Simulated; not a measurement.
## GaN (P6_3mc): Si_N, q = −1

Wanted: the geometry of Si_N at charge −1 in GaN (P6_3mc), and the states that it brings. We take a cell of 72 host atoms with 1 N taken out and 1 Si put in.

Calculated with an electronic-structure code; plane-wave PAW DFT, r2SCAN; relaxation and single points of a defect supercell at fixed charge in a uniform background.

### Step 1. Starting point

The cell holds 72 atoms: 36 Ga, 35 N and 1 Si. Cell: a = 9.550 Å, b = 9.550 Å, c = 10.368 Å, α = 90.0°, β = 90.0°, γ = 120.0°. It derives from GaN (space group P6_3mc). Nearest the centre at fractional (0.556, 0.444, 0.438): Si35 at 0.00 Å, Ga26 at 1.95 Å, Ga58 at 1.95 Å, Ga34 at 1.95 Å, Ga33 at 1.95 Å, N28 at 3.18 Å, N32 at 3.18 Å, N60 at 3.18 Å. The cell carries charge −1.

Coordinates:

```xyz
72
Lattice="9.5498 0.0000 0.0000 -4.7749 8.2704 0.0000 0.0000 0.0000 10.3677" Properties=species:S:1:pos:R:3 pbc="T T T"
Ga    1.5916    0.9189    2.5873
Ga    0.0000    1.8379    5.1792
N     1.5916    0.9189    4.5405
N     0.0000    1.8379    1.9486
Ga    1.5916    0.9189    7.7711
Ga    0.0000    1.8379   10.3630
N     1.5916    0.9189    9.7243
N     0.0000    1.8379    7.1324
Ga    0.0000    3.6757    2.5873
Ga   -1.5916    4.5947    5.1792
N     0.0000    3.6757    4.5405
N    -1.5916    4.5947    1.9486
Ga    0.0000    3.6757    7.7711
Ga   -1.5916    4.5947   10.3630
N     0.0000    3.6757    9.7243
N    -1.5916    4.5947    7.1324
Ga   -1.5916    6.4325    2.5873
Ga   -3.1833    7.3515    5.1792
N    -1.5916    6.4325    4.5405
N    -3.1833    7.3515    1.9486
Ga   -1.5916    6.4325    7.7711
Ga   -3.1833    7.3515   10.3630
N    -1.5916    6.4325    9.7243
N    -3.1833    7.3515    7.1324
Ga    4.7749    0.9189    2.5873
Ga    3.1833    1.8379    5.1792
N     4.7749    0.9189    4.5405
N     3.1833    1.8379    1.9486
Ga    4.7749    0.9189    7.7711
Ga    3.1833    1.8379   10.3630
N     4.7749    0.9189    9.7243
N     3.1833    1.8379    7.1324
Ga    3.1833    3.6757    2.5873
Ga    1.5916    4.5947    5.1792
Si    3.1833    3.6757    4.5405
N     1.5916    4.5947    1.9486
Ga    3.1833    3.6757    7.7711
Ga    1.5916    4.5947   10.3630
N     3.1833    3.6757    9.7243
N     1.5916    4.5947    7.1324
Ga    1.5916    6.4325    2.5873
Ga    0.0000    7.3515    5.1792
N     1.5916    6.4325    4.5405
N     0.0000    7.3515    1.9486
Ga    1.5916    6.4325    7.7711
Ga    0.0000    7.3515   10.3630
N     1.5916    6.4325    9.7243
N     0.0000    7.3515    7.1324
Ga    7.9582    0.9189    2.5873
Ga    6.3665    1.8379    5.1792
N     7.9582    0.9189    4.5405
N     6.3665    1.8379    1.9486
Ga    7.9582    0.9189    7.7711
Ga    6.3665    1.8379   10.3630
N     7.9582    0.9189    9.7243
N     6.3665    1.8379    7.1324
Ga    6.3665    3.6757    2.5873
Ga    4.7749    4.5947    5.1792
N     6.3665    3.6757    4.5405
N     4.7749    4.5947    1.9486
Ga    6.3665    3.6757    7.7711
Ga    4.7749    4.5947   10.3630
N     6.3665    3.6757    9.7243
N     4.7749    4.5947    7.1324
Ga    4.7749    6.4325    2.5873
Ga    3.1833    7.3515    5.1792
N     4.7749    6.4325    4.5405
N     3.1833    7.3515    1.9486
Ga    4.7749    6.4325    7.7711
Ga    3.1833    7.3515   10.3630
N     4.7749    6.4325    9.7243
N     3.1833    7.3515    7.1324
```

The host's dielectric constants go in as inputs: (5.83, 5.83, 6.02) for the electrons alone, (10.10, 10.10, 11.19) with the ions, computed on the host (DFPT, PBEsol, on the r2SCAN cell), and a cell off the functional's own equilibrium shifts the ionic part.

The cell's shortest repeat is 9.5 Å.

### Step 2. Relaxing the atoms, r2SCAN

Each atom starts 0.05 Å or so off its site in a random direction: a symmetric start keeps its symmetry, and would miss off-centre moves and Jahn–Teller distortions. Forces are taken at one point at (¼, ¼, ¼). The cell holds 1 electron more than the neutral one, with a uniform background that keeps it neutral on the whole.

The input, qm1.relax/input.yaml:

```yaml
crystal:
  lattice:
    - [9.54981763, 0.0, 0.0]
    - [-4.77490882, 8.27038467, 0.0]
    - [0.0, 0.0, 10.36766323]
  atoms:
    - { symbol: Ga, position: [0.22222222, 0.11111111, 0.24955312] }
    - { symbol: Ga, position: [0.11111111, 0.22222222, 0.49955312] }
    - { symbol: "N", position: [0.22222222, 0.11111111, 0.43794688] }
    - { symbol: "N", position: [0.11111111, 0.22222222, 0.18794688] }
    - { symbol: Ga, position: [0.22222222, 0.11111111, 0.74955312] }
    - { symbol: Ga, position: [0.11111111, 0.22222222, 0.99955312] }
    - { symbol: "N", position: [0.22222222, 0.11111111, 0.93794688] }
    - { symbol: "N", position: [0.11111111, 0.22222222, 0.68794688] }
    - { symbol: Ga, position: [0.22222222, 0.44444444, 0.24955312] }
    - { symbol: Ga, position: [0.11111111, 0.55555556, 0.49955312] }
    - { symbol: "N", position: [0.22222222, 0.44444444, 0.43794688] }
    - { symbol: "N", position: [0.11111111, 0.55555556, 0.18794688] }
    - { symbol: Ga, position: [0.22222222, 0.44444444, 0.74955312] }
    - { symbol: Ga, position: [0.11111111, 0.55555556, 0.99955312] }
    - { symbol: "N", position: [0.22222222, 0.44444444, 0.93794688] }
    - { symbol: "N", position: [0.11111111, 0.55555556, 0.68794688] }
    - { symbol: Ga, position: [0.22222222, 0.77777778, 0.24955312] }
    - { symbol: Ga, position: [0.11111111, 0.88888889, 0.49955312] }
    - { symbol: "N", position: [0.22222222, 0.77777778, 0.43794688] }
    - { symbol: "N", position: [0.11111111, 0.88888889, 0.18794688] }
    - { symbol: Ga, position: [0.22222222, 0.77777778, 0.74955312] }
    - { symbol: Ga, position: [0.11111111, 0.88888889, 0.99955312] }
    - { symbol: "N", position: [0.22222222, 0.77777778, 0.93794688] }
    - { symbol: "N", position: [0.11111111, 0.88888889, 0.68794688] }
    - { symbol: Ga, position: [0.55555556, 0.11111111, 0.24955312] }
    - { symbol: Ga, position: [0.44444444, 0.22222222, 0.49955312] }
    - { symbol: "N", position: [0.55555556, 0.11111111, 0.43794688] }
    - { symbol: "N", position: [0.44444444, 0.22222222, 0.18794688] }
    - { symbol: Ga, position: [0.55555556, 0.11111111, 0.74955312] }
    - { symbol: Ga, position: [0.44444444, 0.22222222, 0.99955312] }
    - { symbol: "N", position: [0.55555556, 0.11111111, 0.93794688] }
    - { symbol: "N", position: [0.44444444, 0.22222222, 0.68794688] }
    - { symbol: Ga, position: [0.55555556, 0.44444444, 0.24955312] }
    - { symbol: Ga, position: [0.44444444, 0.55555556, 0.49955312] }
    - { symbol: Si, position: [0.55555556, 0.44444444, 0.43794688] }
    - { symbol: "N", position: [0.44444444, 0.55555556, 0.18794688] }
    - { symbol: Ga, position: [0.55555556, 0.44444444, 0.74955312] }
    - { symbol: Ga, position: [0.44444444, 0.55555556, 0.99955312] }
    - { symbol: "N", position: [0.55555556, 0.44444444, 0.93794688] }
    - { symbol: "N", position: [0.44444444, 0.55555556, 0.68794688] }
    - { symbol: Ga, position: [0.55555556, 0.77777778, 0.24955312] }
    - { symbol: Ga, position: [0.44444444, 0.88888889, 0.49955312] }
    - { symbol: "N", position: [0.55555556, 0.77777778, 0.43794688] }
    - { symbol: "N", position: [0.44444444, 0.88888889, 0.18794688] }
    - { symbol: Ga, position: [0.55555556, 0.77777778, 0.74955312] }
    - { symbol: Ga, position: [0.44444444, 0.88888889, 0.99955312] }
    - { symbol: "N", position: [0.55555556, 0.77777778, 0.93794688] }
    - { symbol: "N", position: [0.44444444, 0.88888889, 0.68794688] }
    - { symbol: Ga, position: [0.88888889, 0.11111111, 0.24955312] }
    - { symbol: Ga, position: [0.77777778, 0.22222222, 0.49955312] }
    - { symbol: "N", position: [0.88888889, 0.11111111, 0.43794688] }
    - { symbol: "N", position: [0.77777778, 0.22222222, 0.18794688] }
    - { symbol: Ga, position: [0.88888889, 0.11111111, 0.74955312] }
    - { symbol: Ga, position: [0.77777778, 0.22222222, 0.99955312] }
    - { symbol: "N", position: [0.88888889, 0.11111111, 0.93794688] }
    - { symbol: "N", position: [0.77777778, 0.22222222, 0.68794688] }
    - { symbol: Ga, position: [0.88888889, 0.44444444, 0.24955312] }
    - { symbol: Ga, position: [0.77777778, 0.55555556, 0.49955312] }
    - { symbol: "N", position: [0.88888889, 0.44444444, 0.43794688] }
    - { symbol: "N", position: [0.77777778, 0.55555556, 0.18794688] }
    - { symbol: Ga, position: [0.88888889, 0.44444444, 0.74955312] }
    - { symbol: Ga, position: [0.77777778, 0.55555556, 0.99955312] }
    - { symbol: "N", position: [0.88888889, 0.44444444, 0.93794688] }
    - { symbol: "N", position: [0.77777778, 0.55555556, 0.68794688] }
    - { symbol: Ga, position: [0.88888889, 0.77777778, 0.24955312] }
    - { symbol: Ga, position: [0.77777778, 0.88888889, 0.49955312] }
    - { symbol: "N", position: [0.88888889, 0.77777778, 0.43794688] }
    - { symbol: "N", position: [0.77777778, 0.88888889, 0.18794688] }
    - { symbol: Ga, position: [0.88888889, 0.77777778, 0.74955312] }
    - { symbol: Ga, position: [0.77777778, 0.88888889, 0.99955312] }
    - { symbol: "N", position: [0.88888889, 0.77777778, 0.93794688] }
    - { symbol: "N", position: [0.77777778, 0.88888889, 0.68794688] }
  host:
    repeats: [3, 3, 2]
    atoms:
      - { symbol: Ga, position: [0.66666667, 0.33333333, 0.49910624] }
      - { symbol: Ga, position: [0.33333333, 0.66666667, 0.99910624] }
      - { symbol: "N", position: [0.66666667, 0.33333333, 0.87589376] }
      - { symbol: "N", position: [0.33333333, 0.66666667, 0.37589376] }
total_charge: -1
basis:
  ecutwfc: 500
  xc_grid: 2
hamiltonian:
  xc: r2scan
  pseudopotentials: { kind: paw, paw: { folder: soft_1 } }
kpoints:
  mp_grid: { grid: [1, 1, 1], shift: [0.25, 0.25, 0.25] }
scf:
  occupations: { method: fixed }
  max_iter: 60
output:
  forces: true
  charged_corrections:
    epsilon: [5.83, 5.83, 6.02]
    static_epsilon: [10.1, 10.1, 11.19]
    defect_position: [0.555556, 0.444444, 0.437947]
relax:
  f_tol: 0.02
  max_steps: 80
  random_displacement: { amplitude: 0.05, seed: 6162 }
checkpoint:
  write: "../qm1.relax.run"
  compress: false
  write_wavefunctions: true
  write_every: 100000
```

Launch:

```bash
dft run input.yaml --threads 4 --pin off --max-ram 15073MiB --backend cpu --events-out ev --progress --plain --runs-dir out
```

Numbers of over 12 decimals in the logs are rounded to 6 here.

The program printed:

```text
[... repeated set-up lines and file paths are left out, and long positions are rounded to six places ...]
Engine: dft, x86_64-unknown-linux-gnu
Pseudopotentials: kind: paw
Pseudopotential: Ga, paw, valence charge 13, recommended cutoff 500 eV (meta_gga), soft_1/Ga.paw
Pseudopotential: N, paw, valence charge 5, recommended cutoff 500 eV (meta_gga), soft_1/N.paw
Pseudopotential: Si, paw, valence charge 4, recommended cutoff 500 eV (meta_gga), soft_1/Si.paw
Functional definition: r2SCAN
  parameter k0 = 0.174
  parameter k1 = 0.065
  parameter a1 = 4.9479
  exchange = r2scan_x(k0 = k0, k1 = k1, a1 = a1)
  correlation = r2scan_c
Crystal: 72 atoms, lattice volume = 818.845 Å³
Basis set: ecut = 500 eV, 20899 PW (Γ), exchange–correlation on 144×144×160 points (8 copies of the dense FFT grid, shifted against one another)
Bands: 396, of which v1, the nominal top of the filled ones, is band 324 counted from 1 (323 counted from 0)
Symmetry: 1 space group operations
k-points: 1
Non-local potential: Ga, projectors of the file, l = 0: 2, l = 1: 2, l = 2: 3, l = 3: 1
Non-local potential: N, projectors of the file, l = 0: 2, l = 1: 2, l = 2: 1
Non-local potential: Si, projectors of the file, l = 0: 2, l = 1: 2, l = 2: 1
PAW form: soft (Blöchl's): semilocal exchange-correlation on the pseudo side does not see the compensation charge
PAW frozen core: Ga, regenerated for the run's functional (the file was generated under x = pbe(κ = 0.804, μ = 0.219515), c = pbe(β = 0.066725))
PAW frozen core: N, regenerated for the run's functional (the file was generated under x = pbe(κ = 0.804, μ = 0.219515), c = pbe(β = 0.066725))
PAW frozen core: Si, regenerated for the run's functional (the file was generated under x = pbe(κ = 0.804, μ = 0.219515), c = pbe(β = 0.066725))
PAW one-centre angular grid: Ga, 590 points (default); XC on 160 Gauss nodes
PAW one-centre angular grid: N, 302 points (default); XC on 160 Gauss nodes
PAW one-centre angular grid: Si, 302 points (default); XC on 160 Gauss nodes
Initial density: superposition of atomic densities (chi_scale 0.1, normalization cell, long waves kept (reshape's long-wave potential 0.40 eV rms))
Initial wavefunctions: pseudopotential atomic-orbital guess
Functional: x = r2scan, c = r2scan; τ floored in thin density (d = 2e-4 eV/Å³)
SCF iter   1: F=—  HF=-150600.463580 eV  |F-HF|=—  |Δ(HF+E_count)|=         —  Δρ=1.09e-1  dr2=9.12e1  dr2_τ=9.72e0  ethr=3.10e-3  ⟨swp⟩=6.0  Hψ=1160  notcnv=0  defer=69
preconditioner: auto → Resta (q_TF=auto, 2.624 Å⁻¹)  ε∞=4.5  [insulator: Δε(μ)=4.347 eV  Ē_g=17.669 eV  n_scr=236 (ndim 8)  ℏωp=33.0 eV  f_vac=0.000  ε∞_Penn≈4.5]
SCF iter   2: F=—  HF=-150582.784962 eV  |F-HF|=—  |Δ(HF+E_count)|=    1.77e1  Δρ=5.03e-2  dr2=1.62e1  dr2_τ=1.15e0  ethr=3.10e-3  ⟨swp⟩=3.0  Hψ=769  notcnv=0  defer=68
SCF iter   3: F=—  HF=-150583.174270 eV  |F-HF|=—  |Δ(HF+E_count)|=   3.89e-1  Δρ=1.63e-2  dr2=2.05e0  dr2_τ=1.81e-1  ethr=2.50e-3  ⟨swp⟩=3.0  Hψ=1067  notcnv=0  defer=67
SCF iter   4: F=—  HF=-150583.056999 eV  |F-HF|=—  |Δ(HF+E_count)|=   1.17e-1  Δρ=3.85e-3  dr2=1.07e-1  dr2_τ=4.81e-3  ethr=3.17e-4  ⟨swp⟩=2.0  Hψ=724  notcnv=0  defer=69
SCF iter   5: F=—  HF=-150583.112139 eV  |F-HF|=—  |Δ(HF+E_count)|=   5.51e-2  Δρ=2.49e-3  dr2=2.95e-2  dr2_τ=8.50e-4  ethr=1.65e-5  ⟨swp⟩=3.0  Hψ=655  notcnv=0  defer=70
SCF iter   6: F=—  HF=-150583.086884 eV  |F-HF|=—  |Δ(HF+E_count)|=   2.53e-2  Δρ=4.69e-4  dr2=2.15e-3  dr2_τ=3.90e-5  ethr=4.56e-6  ⟨swp⟩=2.0  Hψ=656  notcnv=0  defer=70
SCF iter   7: F=—  HF=-150583.087524 eV  |F-HF|=—  |Δ(HF+E_count)|=   6.41e-4  Δρ=1.91e-4  dr2=3.11e-4  dr2_τ=2.60e-5  ethr=3.31e-7  ⟨swp⟩=2.0  Hψ=705  notcnv=0  defer=70
SCF iter   8: F=—  HF=-150583.087485 eV  |F-HF|=—  |Δ(HF+E_count)|=   3.94e-5  Δρ=6.38e-5  dr2=3.44e-5  dr2_τ=3.49e-6  ethr=4.81e-8  ⟨swp⟩=2.0  Hψ=637  notcnv=0  defer=70
SCF iter   9: F=-150583.087483 eV  HF=-150583.087485 eV  |F-HF|=2.19e-6  |Δ(HF+E_count)|=   1.24e-7  Δρ=2.22e-5  dr2=3.91e-6  dr2_τ=2.94e-7  ethr=1.54e-9  ⟨swp⟩=4.0  Hψ=1337  notcnv=0
SCF 1 converged in 9 iterations: F = -150583.087483 eV  dr2 = 3.91e-6
  greatest PAW one-centre occupation: 0.995 electrons in one spin orbital (limit 2), on the Ga atom at site 33 (counted from 0), in its partial waves of l = 2
relax step   1: F+E_penalty+E_count = -150583.08748276 eV  Δ(F+E_penalty+E_count) = +0.000e0 eV  max|allowed force component| = 8.206e0 eV/Å  Δτ_max = 0.0000 Å  (9 SCF iters, dr2 threshold 1.00e-5 eV, accepted)
[... the SCF cycles and remarks between the steps are left out from here to the last step ...]
relax step   2: F+E_penalty+E_count = -150587.99860780 eV  Δ(F+E_penalty+E_count) = -4.911e0 eV  max|allowed force component| = 1.537e0 eV/Å  Δτ_max = 0.1950 Å  (7 SCF iters, dr2 threshold 1.00e-4 eV, accepted)
relax step   3: F+E_penalty+E_count = -150588.90193691 eV  Δ(F+E_penalty+E_count) = -9.033e-1 eV  max|allowed force component| = 5.435e-1 eV/Å  Δτ_max = 0.1377 Å  (6 SCF iters, dr2 threshold 1.00e-4 eV, accepted)
relax step   4: F+E_penalty+E_count = -150588.90161981 eV  Δ(F+E_penalty+E_count) = +3.171e-4 eV  max|allowed force component| = 3.280e-1 eV/Å  Δτ_max = 0.0432 Å  (5 SCF iters, dr2 threshold 1.85e-5 eV, rejected (line search))
relax step   5: F+E_penalty+E_count = -150588.91726601 eV  Δ(F+E_penalty+E_count) = -1.533e-2 eV  max|allowed force component| = 6.631e-2 eV/Å  Δτ_max = 0.0216 Å  (8 SCF iters, accepted)
SCF iter   1: F=—  HF=-150588.916973 eV  |F-HF|=—  |Δ(HF+E_count)|=         —  Δρ=5.75e-4  dr2=1.18e-3  dr2_τ=3.54e-3  ethr=1.69e-6  ⟨swp⟩=4.0  Hψ=895  notcnv=0  defer=70
SCF iter   2: F=—  HF=-150588.917966 eV  |F-HF|=—  |Δ(HF+E_count)|=   9.93e-4  Δρ=3.10e-4  dr2=3.34e-4  dr2_τ=4.58e-6  ethr=1.82e-7  ⟨swp⟩=2.0  Hψ=756  notcnv=0  defer=70
SCF iter   3: F=—  HF=-150588.917964 eV  |F-HF|=—  |Δ(HF+E_count)|=   1.73e-6  Δρ=5.31e-5  dr2=2.35e-5  dr2_τ=2.91e-6  ethr=5.15e-8  ⟨swp⟩=2.0  Hψ=624  notcnv=0  defer=66
SCF iter   4: F=—  HF=-150588.918484 eV  |F-HF|=—  |Δ(HF+E_count)|=   5.20e-4  Δρ=2.48e-5  dr2=3.69e-6  dr2_τ=5.90e-7  ethr=3.63e-9  ⟨swp⟩=2.0  Hψ=654  notcnv=0  defer=66
SCF iter   5: F=—  HF=-150588.918483 eV  |F-HF|=—  |Δ(HF+E_count)|=   4.91e-7  Δρ=8.39e-6  dr2=5.25e-7  dr2_τ=1.77e-8  ethr=5.70e-10  ⟨swp⟩=2.0  Hψ=652  notcnv=0  defer=66
SCF iter   6: F=-150588.918483 eV  HF=-150588.918484 eV  |F-HF|=7.31e-8  |Δ(HF+E_count)|=   1.47e-7  Δρ=3.48e-6  dr2=8.70e-8  dr2_τ=8.46e-9  ethr=1.54e-11  ⟨swp⟩=4.0  Hψ=1339  notcnv=0
SCF 6 converged in 6 iterations: F = -150588.918483 eV  dr2 = 8.70e-8
relax step   6: F+E_penalty+E_count = -150588.91848347 eV  Δ(F+E_penalty+E_count) = -1.217e-3 eV  max|allowed force component| = 9.286e-3 eV/Å  Δτ_max = 0.0080 Å  (6 SCF iters, accepted)
NSCF: frozen V_eff on 1 k-points
the band table was solved once a step of the walk had ended and its energy, with any forces and stress, was formed, with the checks that follow a solve (1547 applications of the Hamiltonian). They found nothing against the state; [...]
iter 1 solved again at ethr=1.34e-11 eV; its pass at ethr=3.10e-3 eV (dr2=8.71e-8 eV) is discarded
SCF iter   1: F=—  HF=-150588.918484 eV  |F-HF|=—  |Δ(HF+E_count)|=         —  Δρ=3.48e-6  dr2=8.70e-8  dr2_τ=8.45e-9  ethr=1.34e-11  ⟨swp⟩=1.0  Hψ=1101  notcnv=0
SCF iter   2: F=-150588.918484 eV  HF=-150588.918484 eV  |F-HF|=6.90e-9  |Δ(HF+E_count)|=   1.76e-8  Δρ=1.48e-6  dr2=1.99e-8  dr2_τ=1.17e-9  ethr=1.34e-11  ⟨swp⟩=4.0  Hψ=1075  notcnv=0
SCF 7 converged in 2 iterations: F = -150588.918484 eV  dr2 = 1.99e-8
NSCF: frozen V_eff on 1 k-points
the band table was solved once a step of the walk had ended and its energy, with any forces and stress, was formed, with the checks that follow a solve (1113 applications of the Hamiltonian). They found nothing against the state; [...]
SCF converged after 2 iterations
Free energy (F): -150588.918484 eV
Harris-Foulkes:  -150588.918484 eV  (|F-HF|=6.90e-9)
Internal energy: -150588.918484 eV  (E = F + TS)
E sigma→0 (E₀):  -150588.918484 eV
Fermi energy:    10.690673 eV
--- Per-component energies (eV) ---
  E_band       = -462.922154
  E_kinetic    = 8609.267649
  E_local      = -51155.258218  (includes V_loc(G=0)·N_el)
  E_nonlocal   = -1922.124174
  E_hartree    = 32505.621748
  E_xc         = -4187.880932
  E_vxc        = -5041.034502  (∫ρ·V_xc dr)
  E_paw        = -77470.772950  (= ΣΔE_a)
  E_vpaw       = -16238.651638  (= ΣTr[D̂ρ^β])
  E_aug_tail   = 0.000955  (compensation charges beyond the density's cutoff)
  E_vtau       = 273.634555  (kinetic-family band-sum trace: ∫τ·v_τ [+ j·A + Jᵃ·Aᵃ] dr)
  E_ewald      = -56943.151010
  E_core_change = -24.621553  (= ΣΔE_core)
  E_smearing   = -0.000000  (= −TS)
  E_closure    = -0.000000  (closes the sum)
  E_deformation_potential = -18.266521  (in the stress; not in F)
  Σ components = -150588.918484   (vs F -150588.918484, Δ=0.00e0)
--- Forces (eV/Å), atoms counted from 1 ---
  atom   1  Ga    -0.00006090     0.00025904     0.00725900
  atom   2  Ga     0.00121770     0.00032630    -0.00133053
  [... 23 atoms left out ...]
  atom  26  Ga    -0.00101520     0.00295479    -0.00644768
  [... 1 atom left out ...]
  atom  28  N      0.00022154     0.00064611    -0.00258327
  [... 3 atoms left out ...]
  atom  32  N      0.00017720     0.00129377     0.00592831
  atom  33  Ga    -0.00010988     0.00081550    -0.00124942
  atom  34  Ga     0.00275856    -0.00175960    -0.00558828
  atom  35  Si     0.00207076    -0.00151250     0.00249148
  atom  36  N      0.00058226     0.00022787    -0.00427094
  [... 21 atoms left out ...]
  atom  58  Ga    -0.00252197    -0.00061095    -0.00654827
  [... 1 atom left out ...]
  atom  60  N     -0.00051459     0.00000115    -0.00232539
  [... 3 atoms left out ...]
  atom  64  N     -0.00106777    -0.00041630     0.00604643
  [... 8 atoms left out ...]
  max |Σ_I F_I| component: 2.90e-3 eV/Å
--- Charged-cell corrections in eV (Makov–Payne, q = -1.000 e, ε = [10.100, 10.100, 11.190]) ---
  F (periodic)     = -150588.918484  (uncorrected; the corrections below are reported, never added to it)
  E_corr1          = +0.209877  (monopole, q²α_M/2ε̄L, of the cell on which ε is isotropic)
  F Makov-Payne    = -150588.708607  (F + E_corr1; no measured alignment; for a localised charge, not one spread in a band: unchecked)
  no potential alignment in this run, which stands beside a crystal: run the host's input off dft write-host-input, and read the two finished runs by dft place-levels (neither reads a slab, a wire or a sheet, whose cell leaves a vacuum)
--- Band table (eV) ---
  k-point 0: bands = ["-7.1129", "-6.9181", "-6.8669", "-6.8007", [... 388 left out ...] "18.8428", "18.9418", "19.0198", "19.1022"]
--- Relaxed structure (6 steps of the walk, 5 accepted, 0 SCFs on fresh bases) ---
  F+E_penalty+E_count = -150588.91848347 eV   max|allowed force component| = 9.286e-3 eV/Å
  atoms:
    - { symbol: Ga, position: [0.225691, 0.111815, 0.250571] }
    - { symbol: Ga, position: [0.113435, 0.223218, 0.499158] }
    [... 23 atoms left out ...]
    - { symbol: Ga, position: [0.433825, 0.199488, 0.509447] }
    [... 1 atom left out ...]
    - { symbol: N, position: [0.441501, 0.214220, 0.176651] }
    [... 3 atoms left out ...]
    - { symbol: N, position: [0.441316, 0.213982, 0.698012] }
    - { symbol: Ga, position: [0.556711, 0.443965, 0.223148] }
    - { symbol: Ga, position: [0.433090, 0.567541, 0.509319] }
    - { symbol: Si, position: [0.555584, 0.444829, 0.434578] }
    - { symbol: N, position: [0.441743, 0.558935, 0.176849] }
    [... 21 atoms left out ...]
    - { symbol: Ga, position: [0.801039, 0.566716, 0.509321] }
    [... 1 atom left out ...]
    - { symbol: N, position: [0.786383, 0.559061, 0.176601] }
    [... 3 atoms left out ...]
    - { symbol: N, position: [0.786517, 0.559239, 0.697917] }
    [... 8 atoms left out ...]
```

Elapsed: 3 min, on 4 threads of Intel Xeon 6975P-C (Granite Rapids), shared host; peak memory 2.9 GiB; 11 min of CPU time.

[end of part 1 of 2]

[Logs are printed without paths, hosts, clocks, repeated set-up lines and the standing remarks that a program may print on its own settings, such as how far it seeks lower states.]

[Hosts, paths, dates, database ids (printed as entryN), source tags and the programs' standing remarks are cut or masked in the printed files.]

[A defect's name tells the site on which it was built; relaxed atoms can leave that site.]

[For some hosts the program warned that the k-mesh of the response run may be too coarse for force constants and the static dielectric constant; such warnings are not shown here.]
